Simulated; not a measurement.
# B_i (6-fold void) in B (R-3m), charge 0

Wanted: the geometry of B_i (6-fold void) at charge 0 in B (R-3m), and the states that it brings. We take a cell of 96 host atoms with 1 B put in.

Program: an electronic-structure code. Level of theory: plane-wave PAW DFT, PBEsol; relaxation and single points of a defect supercell. Results are calculated unless marked as measured.

## 1. Starting point

The cell holds 97 atoms: 97 B. Cell: a = 10.057 Å, b = 10.057 Å, c = 10.057 Å, α = 58.0°, β = 58.0°, γ = 58.0°. It derives from B (space group R-3m). Nearest the centre at fractional (0.250, 0.250, 0.250): B97 at 0.00 Å, B7 at 2.12 Å, B9 at 2.12 Å, B10 at 2.12 Å, B12 at 2.12 Å, B11 at 2.12 Å, B8 at 2.12 Å, B15 at 2.58 Å.

Known beforehand: the electronic dielectric constant, (10.40, 10.40, 7.74), and the static one, (10.58, 10.58, 7.78), from a response run on this crystal (DFPT, PBEsol) at that run's own cell.

The cell's shortest repeat is 9.8 Å.

Spin is on, and the cell's moment is fixed at 1 μB.

## 2. Relaxation, PBEsol

Each atom starts 0.05 Å or so off its site in a random direction: a symmetric start keeps its symmetry, and would miss off-centre moves and Jahn–Teller distortions. Forces are taken at one point at (¼, ¼, ¼). The electron count is odd, so at least one spin is unpaired; this run locks the moment at 1 μB.

Input file q0_M1.relax/input.yaml:

```yaml
crystal:
  lattice:
    - [2.43814393, 1.40766305, 4.16643309]
    - [-2.43814393, 1.40766305, 4.16643309]
    - [0.0, -2.8153261, 4.16643309]
  atoms:
    - { symbol: B, position: [0.01061714, 0.65382302, 0.01061714] }
    - { symbol: B, position: [0.01061714, 0.01061714, 0.65382302] }
    - { symbol: B, position: [0.65382302, 0.01061714, 0.01061714] }
    - { symbol: B, position: [0.34617698, 0.98938286, 0.98938286] }
    - { symbol: B, position: [0.98938286, 0.34617698, 0.98938286] }
    - { symbol: B, position: [0.98938286, 0.98938286, 0.34617698] }
    - { symbol: B, position: [0.22158835, 0.62980812, 0.22158835] }
    - { symbol: B, position: [0.22158835, 0.22158835, 0.62980812] }
    - { symbol: B, position: [0.62980812, 0.22158835, 0.22158835] }
    - { symbol: B, position: [0.37019188, 0.77841165, 0.77841165] }
    - { symbol: B, position: [0.77841165, 0.37019188, 0.77841165] }
    - { symbol: B, position: [0.77841165, 0.77841165, 0.37019188] }
  supercell: [2, 2, 2]
  defects: [{ interstitial: { symbol: B, position: [0.25, 0.25, 0.25] } }]
basis:
  ecutwfc: 420
  xc_grid: 2
hamiltonian:
  xc: pbesol
  pseudopotentials: { kind: paw, paw: { folder: soft_1 }, xc_functional: pbe }
kpoints:
  mp_grid: { grid: [1, 1, 1], shift: [0.25, 0.25, 0.25] }
magnetization:
  spin_polarized: true
  initial_magnetization: 1
  spin_locking: { lock_magnetization: hard }
scf:
  occupations: { method: fixed }
  max_iter: 100
output:
  forces: true
  charged_corrections: { epsilon: [10.4, 10.4, 7.74], static_epsilon: [10.58, 10.58, 7.78] }
relax:
  f_tol: 0.02
  max_steps: 80
  random_displacement: { amplitude: 0.05, seed: 8759 }
checkpoint:
  write: "../q0_M1.relax.run"
  compress: false
  write_wavefunctions: true
  write_every: 100000
```

Launch:

```console
> dft run input.yaml --threads 4 --pin off --max-ram 7536MiB --backend cpu --events-out ev --progress --plain --runs-dir out
```

Numbers of over 12 decimals in the logs are rounded to 6 here.

The log of the run:

```text
[... repeated set-up lines and file paths are left out, and long positions are rounded to six places ...]
Engine: dft, aarch64-unknown-linux-gnu
Pseudopotentials: kind: paw
Pseudopotential: B, paw, valence charge 3, recommended cutoff 420 eV (normal), soft_1/B.paw
Functional definition: PBEsol
  exchange = pbesol_x
  correlation = pbesol_c
Crystal: 97 atoms, lattice volume = 686.379 Å³
Basis set: ecut = 420 eV, 13449 PW (Γ), exchange–correlation on 144×144×144 points (8 copies of the dense FFT grid, shifted against one another)
Bands: 243, of which v1, the nominal top of the filled ones, is band 146 counted from 1 (145 counted from 0)
Symmetry: 1 space group operations
k-points: 1
Non-local potential: B, projectors of the file, l = 0: 2, l = 1: 2, l = 2: 1
PAW form: soft (Blöchl's): semilocal exchange-correlation on the pseudo side does not see the compensation charge
PAW frozen core: B, regenerated for the run's functional, and the local potential with it (the file was generated under x = pbe(κ = 0.804, μ = 0.219515), c = pbe(β = 0.066725))
PAW one-centre angular grid: B, 110 points (default); XC on 64 Gauss nodes
Initial density: superposition of atomic densities (chi_scale 0.1, normalization cell)
Starting moments: Σ|m| = 1 μB on 97 of 97 sites
Initial wavefunctions: pseudopotential atomic-orbital guess
Functional: x = pbesol(κ = 0.804, μ = 0.123457), c = pbesol(β = 0.046)
SCF iter   1: F=—  HF=-14833.604153 eV  |F-HF|=—  |Δ(HF+E_count)|=         —  Δρ=4.79e-2 (↑4.75e-2 ↓4.79e-2)  dr2=9.76e1  dr2_m=1.06e-2  M=1.000 μB ∫|m|=1.000 μB  β_m=0.30  ethr=3.10e-3  ⟨swp⟩=4.0  Hψ=1998  notcnv=0  defer=184
preconditioner: auto → Resta (q_TF=auto, 2.365 Å⁻¹)  ε∞=4.5  [insulator: Δε(μ)=0.048 eV  Ē_g=12.897 eV  n_scr=168 (ndim 8)  ℏωp=24.2 eV  f_vac=0.000  ε∞_Penn≈4.5]
spin=Collinear: Resta preconditioning applied to the charge; magnetization (m = ρ↑ − ρ↓) channel mixes plain (no charge-response kernel on spin).
SCF iter   2: F=—  HF=-14815.595085 eV  |F-HF|=—  |Δ(HF+E_count)|=    1.80e1  Δρ=3.35e-2 (↑3.33e-2 ↓3.35e-2)  dr2=4.51e1  dr2_m=1.44e-2  M=1.000 μB ∫|m|=1.006 μB  β_m=0.62  ethr=3.10e-3  ⟨swp⟩=2.0  Hψ=713  notcnv=0  defer=181
SCF iter   3: F=—  HF=-14799.666805 eV  |F-HF|=—  |Δ(HF+E_count)|=    1.59e1  Δρ=5.40e-3 (↑5.40e-3 ↓5.23e-3)  dr2=1.83e0  dr2_m=2.30e-3  M=1.000 μB ∫|m|=1.083 μB  β_m=0.65  ethr=3.10e-3  ⟨swp⟩=3.0  Hψ=819  notcnv=0  defer=186
SCF iter   4: F=—  HF=-14799.339210 eV  |F-HF|=—  |Δ(HF+E_count)|=   3.28e-1  Δρ=2.39e-3 (↑2.39e-3 ↓2.01e-3)  dr2=2.66e-1  dr2_m=1.82e-3  M=1.000 μB ∫|m|=1.098 μB  β_m=0.73  ethr=6.28e-4  ⟨swp⟩=2.0  Hψ=448  notcnv=0  defer=190
SCF iter   5: F=—  HF=-14799.322417 eV  |F-HF|=—  |Δ(HF+E_count)|=   1.68e-2  Δρ=7.05e-4 (↑7.05e-4 ↓6.92e-4)  dr2=2.23e-2  dr2_m=1.03e-4  M=1.000 μB ∫|m|=1.100 μB  β_m=0.83  ethr=9.13e-5  ⟨swp⟩=3.0  Hψ=741  notcnv=0  defer=191
SCF iter   6: F=—  HF=-14799.327120 eV  |F-HF|=—  |Δ(HF+E_count)|=   4.70e-3  Δρ=2.33e-4 (↑2.33e-4 ↓2.23e-4)  dr2=3.20e-3  dr2_m=7.84e-6  M=1.000 μB ∫|m|=1.103 μB  β_m=0.87  ethr=7.66e-6  ⟨swp⟩=2.0  Hψ=465  notcnv=0  defer=191
SCF iter   7: F=—  HF=-14799.328217 eV  |F-HF|=—  |Δ(HF+E_count)|=   1.10e-3  Δρ=9.51e-5 (↑9.51e-5 ↓6.86e-5)  dr2=4.95e-4  dr2_m=5.32e-6  M=1.000 μB ∫|m|=1.105 μB  β_m=0.86  ethr=1.10e-6  ⟨swp⟩=2.0  Hψ=577  notcnv=0  defer=188
SCF iter   8: F=—  HF=-14799.328280 eV  |F-HF|=—  |Δ(HF+E_count)|=   6.28e-5  Δρ=3.14e-5 (↑3.14e-5 ↓2.56e-5)  dr2=6.40e-5  dr2_m=3.39e-7  M=1.000 μB ∫|m|=1.105 μB  β_m=0.86  ethr=1.70e-7  ⟨swp⟩=2.0  Hψ=529  notcnv=0  defer=188
SCF iter   9: F=—  HF=-14799.328290 eV  |F-HF|=—  |Δ(HF+E_count)|=   1.03e-5  Δρ=1.11e-5 (↑1.11e-5 ↓8.98e-6)  dr2=6.19e-6  dr2_m=5.47e-8  M=1.000 μB ∫|m|=1.105 μB  β_m=0.86  ethr=3.44e-9  ⟨swp⟩=4.0  Hψ=1159  notcnv=0
SCF iter  10: F=-14799.328291 eV  HF=-14799.328291 eV  |F-HF|=1.62e-7  |Δ(HF+E_count)|=   1.40e-6  Δρ=3.07e-6 (↑3.05e-6 ↓3.07e-6)  dr2=5.50e-7  dr2_m=1.16e-9  M=1.000 μB ∫|m|=1.105 μB  ethr=2.13e-9  ⟨swp⟩=3.0  Hψ=992  notcnv=0
SCF 1 converged in 10 iterations: F = -14799.328291 eV  dr2 = 5.50e-7
  greatest PAW one-centre occupation: 0.601 electrons in one spin orbital (limit 2), on the B atom at site 96 (counted from 0), in its partial waves of l = 0
relax step   1: F+E_penalty+E_count = -14799.32829106 eV  Δ(F+E_penalty+E_count) = +0.000e0 eV  max|allowed force component| = 1.820e0 eV/Å  Δτ_max = 0.0000 Å  (10 SCF iters, dr2 threshold 1.00e-5 eV, accepted)
[... the SCF cycles and remarks between the steps are left out from here to the last step ...]
relax step   2: F+E_penalty+E_count = -14801.06276982 eV  Δ(F+E_penalty+E_count) = -1.734e0 eV  max|allowed force component| = 9.383e-1 eV/Å  Δτ_max = 0.0451 Å  (6 SCF iters, dr2 threshold 1.00e-4 eV, accepted)
relax step   3: F+E_penalty+E_count = -14802.07229095 eV  Δ(F+E_penalty+E_count) = -1.010e0 eV  max|allowed force component| = 1.565e0 eV/Å  Δτ_max = 0.2000 Å  (8 SCF iters, dr2 threshold 5.50e-5 eV, accepted)
relax step   4: F+E_penalty+E_count = -14802.49426707 eV  Δ(F+E_penalty+E_count) = -4.220e-1 eV  max|allowed force component| = 9.178e-1 eV/Å  Δτ_max = 0.2000 Å  (7 SCF iters, dr2 threshold 1.00e-4 eV, accepted)
relax step   5: F+E_penalty+E_count = -14802.92826354 eV  Δ(F+E_penalty+E_count) = -4.340e-1 eV  max|allowed force component| = 1.651e0 eV/Å  Δτ_max = 0.2000 Å  (8 SCF iters, dr2 threshold 1.00e-4 eV, accepted)
relax step   6: F+E_penalty+E_count = -14803.16592039 eV  Δ(F+E_penalty+E_count) = -2.377e-1 eV  max|allowed force component| = 1.323e0 eV/Å  Δτ_max = 0.1964 Å  (6 SCF iters, dr2 threshold 1.00e-4 eV, accepted)
relax step   7: F+E_penalty+E_count = -14803.38777081 eV  Δ(F+E_penalty+E_count) = -2.219e-1 eV  max|allowed force component| = 7.660e-1 eV/Å  Δτ_max = 0.0747 Å  (6 SCF iters, dr2 threshold 1.00e-4 eV, accepted)
relax step   8: F+E_penalty+E_count = -14803.52630014 eV  Δ(F+E_penalty+E_count) = -1.385e-1 eV  max|allowed force component| = 4.487e-1 eV/Å  Δτ_max = 0.1032 Å  (5 SCF iters, dr2 threshold 1.00e-4 eV, accepted)
relax step   9: F+E_penalty+E_count = -14803.57788929 eV  Δ(F+E_penalty+E_count) = -5.159e-2 eV  max|allowed force component| = 2.715e-1 eV/Å  Δτ_max = 0.0424 Å  (5 SCF iters, dr2 threshold 6.75e-5 eV, accepted)
relax step  10: F+E_penalty+E_count = -14803.58895323 eV  Δ(F+E_penalty+E_count) = -1.106e-2 eV  max|allowed force component| = 6.058e-2 eV/Å  Δτ_max = 0.0159 Å  (5 SCF iters, dr2 threshold 2.53e-5 eV, accepted)
relax step  11: F+E_penalty+E_count = -14803.59056489 eV  Δ(F+E_penalty+E_count) = -1.612e-3 eV  max|allowed force component| = 2.693e-2 eV/Å  Δτ_max = 0.0054 Å  (7 SCF iters, accepted)
relax step  12: F+E_penalty+E_count = -14803.59083046 eV  Δ(F+E_penalty+E_count) = -2.656e-4 eV  max|allowed force component| = 1.012e-2 eV/Å  Δτ_max = 0.0018 Å  (5 SCF iters, accepted)
relax step  13: F+E_penalty+E_count = -14803.59090095 eV  Δ(F+E_penalty+E_count) = -7.049e-5 eV  max|allowed force component| = 8.563e-3 eV/Å  Δτ_max = 0.0019 Å  (5 SCF iters, accepted)
relax step  14: F+E_penalty+E_count = -14803.59092937 eV  Δ(F+E_penalty+E_count) = -2.842e-5 eV  max|allowed force component| = 9.373e-3 eV/Å  Δτ_max = 0.0018 Å  (5 SCF iters, accepted)
relax step  15: F+E_penalty+E_count = -14803.59099433 eV  Δ(F+E_penalty+E_count) = -6.496e-5 eV  max|allowed force component| = 9.209e-3 eV/Å  Δτ_max = 0.0058 Å  (6 SCF iters, accepted)
relax step  16: F+E_penalty+E_count = -14803.59111739 eV  Δ(F+E_penalty+E_count) = -1.231e-4 eV  max|allowed force component| = 1.878e-2 eV/Å  Δτ_max = 0.0138 Å  (7 SCF iters, accepted)
relax step  17: F+E_penalty+E_count = -14803.59129055 eV  Δ(F+E_penalty+E_count) = -1.732e-4 eV  max|allowed force component| = 2.871e-2 eV/Å  Δτ_max = 0.0320 Å  (8 SCF iters, accepted)
relax step  18: F+E_penalty+E_count = -14803.59154206 eV  Δ(F+E_penalty+E_count) = -2.515e-4 eV  max|allowed force component| = 2.506e-2 eV/Å  Δτ_max = 0.0104 Å  (6 SCF iters, dr2 threshold 8.24e-7 eV, accepted)
relax step  19: F+E_penalty+E_count = -14803.59198673 eV  Δ(F+E_penalty+E_count) = -4.447e-4 eV  max|allowed force component| = 2.669e-2 eV/Å  Δτ_max = 0.0125 Å  (6 SCF iters, dr2 threshold 4.78e-7 eV, accepted)
relax step  20: F+E_penalty+E_count = -14803.59198125 eV  Δ(F+E_penalty+E_count) = +5.479e-6 eV  max|allowed force component| = 3.557e-2 eV/Å  Δτ_max = 0.0066 Å  (6 SCF iters, dr2 threshold 5.43e-7 eV, rejected (line search))
relax step  21: F+E_penalty+E_count = -14803.59198674 eV  Δ(F+E_penalty+E_count) = -4.427e-9 eV  max|allowed force component| = 2.666e-2 eV/Å  Δτ_max = 0.0000 Å  (7 SCF iters, accepted)
relax step  22: F+E_penalty+E_count = -14803.59198104 eV  Δ(F+E_penalty+E_count) = +5.693e-6 eV  max|allowed force component| = 3.550e-2 eV/Å  Δτ_max = 0.0066 Å  (6 SCF iters, dr2 threshold 7.09e-7 eV, rejected (line search))
SCF iter   1: F=—  HF=-14803.591976 eV  |F-HF|=—  |Δ(HF+E_count)|=         —  Δρ=8.77e-5 (↑8.77e-5 ↓8.47e-5)  dr2=2.56e-4  dr2_m=2.06e-6  M=1.000 μB ∫|m|=1.112 μB  β_m=0.30  ethr=8.07e-7  ⟨swp⟩=4.0  Hψ=905  notcnv=0  defer=191
SCF iter   2: F=—  HF=-14803.591937 eV  |F-HF|=—  |Δ(HF+E_count)|=   3.95e-5  Δρ=5.90e-5 (↑5.90e-5 ↓5.68e-5)  dr2=8.86e-5  dr2_m=1.13e-6  M=1.000 μB ∫|m|=1.112 μB  β_m=0.54  ethr=8.80e-8  ⟨swp⟩=1.0  Hψ=502  notcnv=0  defer=178
SCF iter   3: F=—  HF=-14803.592103 eV  |F-HF|=—  |Δ(HF+E_count)|=   1.66e-4  Δρ=1.19e-5 (↑1.19e-5 ↓1.15e-5)  dr2=2.21e-6  dr2_m=9.00e-8  M=1.000 μB ∫|m|=1.112 μB  β_m=0.64  ethr=3.05e-8  ⟨swp⟩=2.0  Hψ=562  notcnv=0  defer=178
SCF iter   4: F=—  HF=-14803.592102 eV  |F-HF|=—  |Δ(HF+E_count)|=   2.98e-7  Δρ=2.40e-6 (↑2.17e-6 ↓2.40e-6)  dr2=1.03e-7  dr2_m=8.07e-9  M=1.000 μB ∫|m|=1.112 μB  β_m=0.71  ethr=7.61e-10  ⟨swp⟩=2.0  Hψ=583  notcnv=0  defer=178
iter 5 did not close the SCF: its close was put off for a magnetic moment that had not settled (scf_convergence_deferred on its scf_iter line)
SCF iter   5: F=-14803.592102 eV  HF=-14803.592102 eV  |F-HF|=2.56e-10  |Δ(HF+E_count)|=   1.63e-8  Δρ=6.79e-7 (↑6.05e-7 ↓6.79e-7)  dr2=8.60e-9  dr2_m=1.10e-9  M=1.000 μB ∫|m|=1.112 μB  β_m=0.80  ethr=3.44e-11  ⟨swp⟩=3.5  Hψ=1077  notcnv=0
SCF iter   6: F=-14803.592102 eV  HF=-14803.592102 eV  |F-HF|=1.31e-10  |Δ(HF+E_count)|=   3.45e-9  Δρ=2.07e-7 (↑2.07e-7 ↓1.91e-7)  dr2=7.54e-10  dr2_m=1.29e-10  M=1.000 μB ∫|m|=1.112 μB  ethr=2.95e-12  ⟨swp⟩=1.0  Hψ=1078  notcnv=0
SCF 23 converged in 6 iterations: F = -14803.592102 eV  dr2 = 7.54e-10
relax step  23: F+E_penalty+E_count = -14803.59210230 eV  Δ(F+E_penalty+E_count) = -1.156e-4 eV  max|allowed force component| = 3.717e-3 eV/Å  Δτ_max = 0.0031 Å  (6 SCF iters, accepted)
NSCF: frozen V_eff on 1 k-points
the band table was solved once a step of the walk had ended and its energy, with any forces and stress, was formed, with the checks that follow a solve (2529 applications of the Hamiltonian). They found nothing against the state; [...]
SCF converged after 6 iterations
Stability checked in part: among states of this total moment the steps that led to this state did not find it unstable. No probe was made; neither looks for a lower state of another moment (fixed_total_moment; see scf.lower_state_search)
Magnetization: 1.0000 μB (146.0000 up, 145.0000 down)
Absolute magnetization: 1.1147 μB (∫|ρ↑−ρ↓|, with the PAW one-centre terms)
Spin contamination: 0.0053 ħ² per cell (⟨S²⟩ above its minimum at these occupations)
Per-site moments (μB) at R_I (Å): [(0.00497267, 0.687368), (0.00509891, 0.688334), (0.00423602, 0.687875), [... 94 left out ...]
Free energy (F): -14803.592102 eV
Harris-Foulkes:  -14803.592102 eV  (|F-HF|=1.31e-10)
Internal energy: -14803.592102 eV  (E = F + TS)
E sigma→0 (E₀):  -14803.592102 eV
Fermi energy:    9.488228 (↑ 9.488228, ↓ 9.163823) eV
--- Per-component energies (eV) ---
  E_band       = 802.938985
  E_kinetic    = 4904.864178
  E_local      = -2570.839912  (includes V_loc(G=0)·N_el)
  E_nonlocal   = 765.190468
  E_hartree    = 868.245630
  E_xc         = -3196.338915
  E_vxc        = -3777.355391  (∫ρ·V_xc dr)
  E_paw        = -7280.971983  (= ΣΔE_a)
  E_vpaw       = -255.412166  (= ΣTr[D̂ρ^β])
  E_aug_tail   = 0.000659  (compensation charges beyond the density's cutoff)
  E_ewald      = -8295.169185
  E_core_change = 1.426958  (= ΣΔE_core)
  E_smearing   = -0.000000  (= −TS)
  E_closure    = -0.000000  (closes the sum)
  Σ components = -14803.592102   (vs F -14803.592102, Δ=0.00e0)
--- Forces (eV/Å), atoms counted from 1 ---
  atom   1  B      0.00041551    -0.00020596    -0.00024652
  atom   2  B     -0.00005131     0.00013052     0.00039381
  [... 4 atoms left out ...]
  atom   7  B     -0.00049633    -0.00034058     0.00018540
  atom   8  B     -0.00040030     0.00138932    -0.00011768
  atom   9  B      0.00178607    -0.00013879     0.00000088
  atom  10  B     -0.00029693     0.00204099    -0.00195048
  atom  11  B     -0.00066895     0.00005413     0.00045306
  atom  12  B      0.00114271     0.00012628    -0.00061986
  [... 2 atoms left out ...]
  atom  15  B     -0.00097792     0.00061310    -0.00242172
  [... 11 atoms left out ...]
  atom  27  B      0.00049235     0.00034629     0.00018147
  [... 22 atoms left out ...]
  atom  50  B     -0.00054578     0.00073372    -0.00134651
  [... 46 atoms left out ...]
  atom  97  B      0.00233828    -0.00284863     0.00046643
  max |Σ_I F_I| component: 1.30e-5 eV/Å
--- Band table (eV) ---
  k-point 0 ↑: bands = ["-6.9913", "-6.5836", "-6.1742", "-6.1148", [... 235 left out ...] "18.9328", "18.9879", "19.0077", "19.0311"]
  k-point 0 ↓: bands = ["-6.9791", "-6.5748", "-6.1649", "-6.1076", [... 235 left out ...] "18.9503", "18.9987", "19.0234", "19.0417"]
--- Relaxed structure (23 steps of the walk, 21 accepted, 0 SCFs on fresh bases) ---
  F+E_penalty+E_count = -14803.59210230 eV   max|allowed force component| = 3.717e-3 eV/Å
  atoms:
    - { symbol: B, position: [0.006881, 0.327435, 0.005528] }
    - { symbol: B, position: [0.006936, 0.002669, 0.326438] }
    [... 4 atoms left out ...]
    - { symbol: B, position: [0.111662, 0.318969, 0.109558] }
    - { symbol: B, position: [0.117417, 0.103354, 0.313184] }
    - { symbol: B, position: [0.314370, 0.104594, 0.115513] }
    - { symbol: B, position: [0.176767, 0.429985, 0.367000] }
    - { symbol: B, position: [0.395712, 0.146275, 0.398577] }
    - { symbol: B, position: [0.367575, 0.420986, 0.177462] }
    [... 2 atoms left out ...]
    - { symbol: B, position: [0.332915, -0.022024, 0.518757] }
    [... 11 atoms left out ...]
    - { symbol: B, position: [0.323397, 0.523003, -0.007668] }
    [... 22 atoms left out ...]
    - { symbol: B, position: [0.517510, -0.020227, 0.332536] }
    [... 46 atoms left out ...]
    - { symbol: B, position: [0.270791, 0.278467, 0.294935] }
```

Run time: 6.6 min. Hardware: 4 threads of Arm Neoverse V1, shared host; peak memory 2 GiB.

Step by step (22 of 23):

```csv
step,energy less that of the first step (eV),largest force component (eV/Å)
1,0.0000,1.8204
2,-1.7345,0.9383
3,-2.7440,1.5652
4,-3.1660,0.9178
5,-3.6000,1.6507
6,-3.8376,1.3233
7,-4.0595,0.7660
8,-4.1980,0.4487
9,-4.2496,0.2715
10,-4.2607,0.0606
11,-4.2623,0.0269
13,-4.2626,0.0086
14,-4.2626,0.0094
15,-4.2627,0.0092
16,-4.2628,0.0188
17,-4.2630,0.0287
18,-4.2633,0.0251
19,-4.2637,0.0267
20,-4.2637,0.0356
21,-4.2637,0.0267
22,-4.2637,0.0355
23,-4.2638,0.0037
```

Relaxation steps 20, 22 were tried and not accepted.

The atoms that moved most (Å, from the sites as typed, ahead of the random displacement, the mean shift of all atoms taken out):

```csv
atom,dx,dy,dz,length
B97,-0.037,-0.118,0.786,0.795
B10,-0.239,0.213,0.086,0.332
B11,0.221,-0.147,-0.190,0.327
B12,-0.260,0.068,0.022,0.270
B32,-0.246,0.024,0.020,0.248
B15,0.163,-0.139,-0.065,0.224
B33,-0.113,0.178,0.005,0.211
B50,0.184,-0.072,-0.063,0.208
```

The largest force component ends at 0.0037 eV/Å, within the tolerance of 0.02 eV/Å. The energy fell by 4.26 eV, counted from the randomly displaced start.

Neighbours of B97 at the end:

```csv
atom,distance (Å)
B11,1.607
B10,1.631
B12,1.692
B13,2.184
B49,2.483
B26,2.579
B15,2.621
B50,2.686
B27,2.708
B53,2.723
B19,2.731
```

Among the atoms that came to bonding distance: B10–B97 1.63 Å (from 2.12); B11–B97 1.61 Å (from 2.12); B12–B97 1.69 Å (from 2.12).

(Continued in part 2 of 2.)

[Logs are printed without paths, hosts, clocks, repeated set-up lines and the standing remarks that a program may print on its own settings, such as how far it seeks lower states.]

[Hosts, paths, dates, database ids (printed as entryN), source tags and the programs' standing remarks are cut or masked in the printed files.]

[A defect's name tells the site on which it was built; relaxed atoms can leave that site.]

[For some hosts the program warned that the k-mesh of the response run may be too coarse for force constants and the static dielectric constant; such warnings are not shown here.]
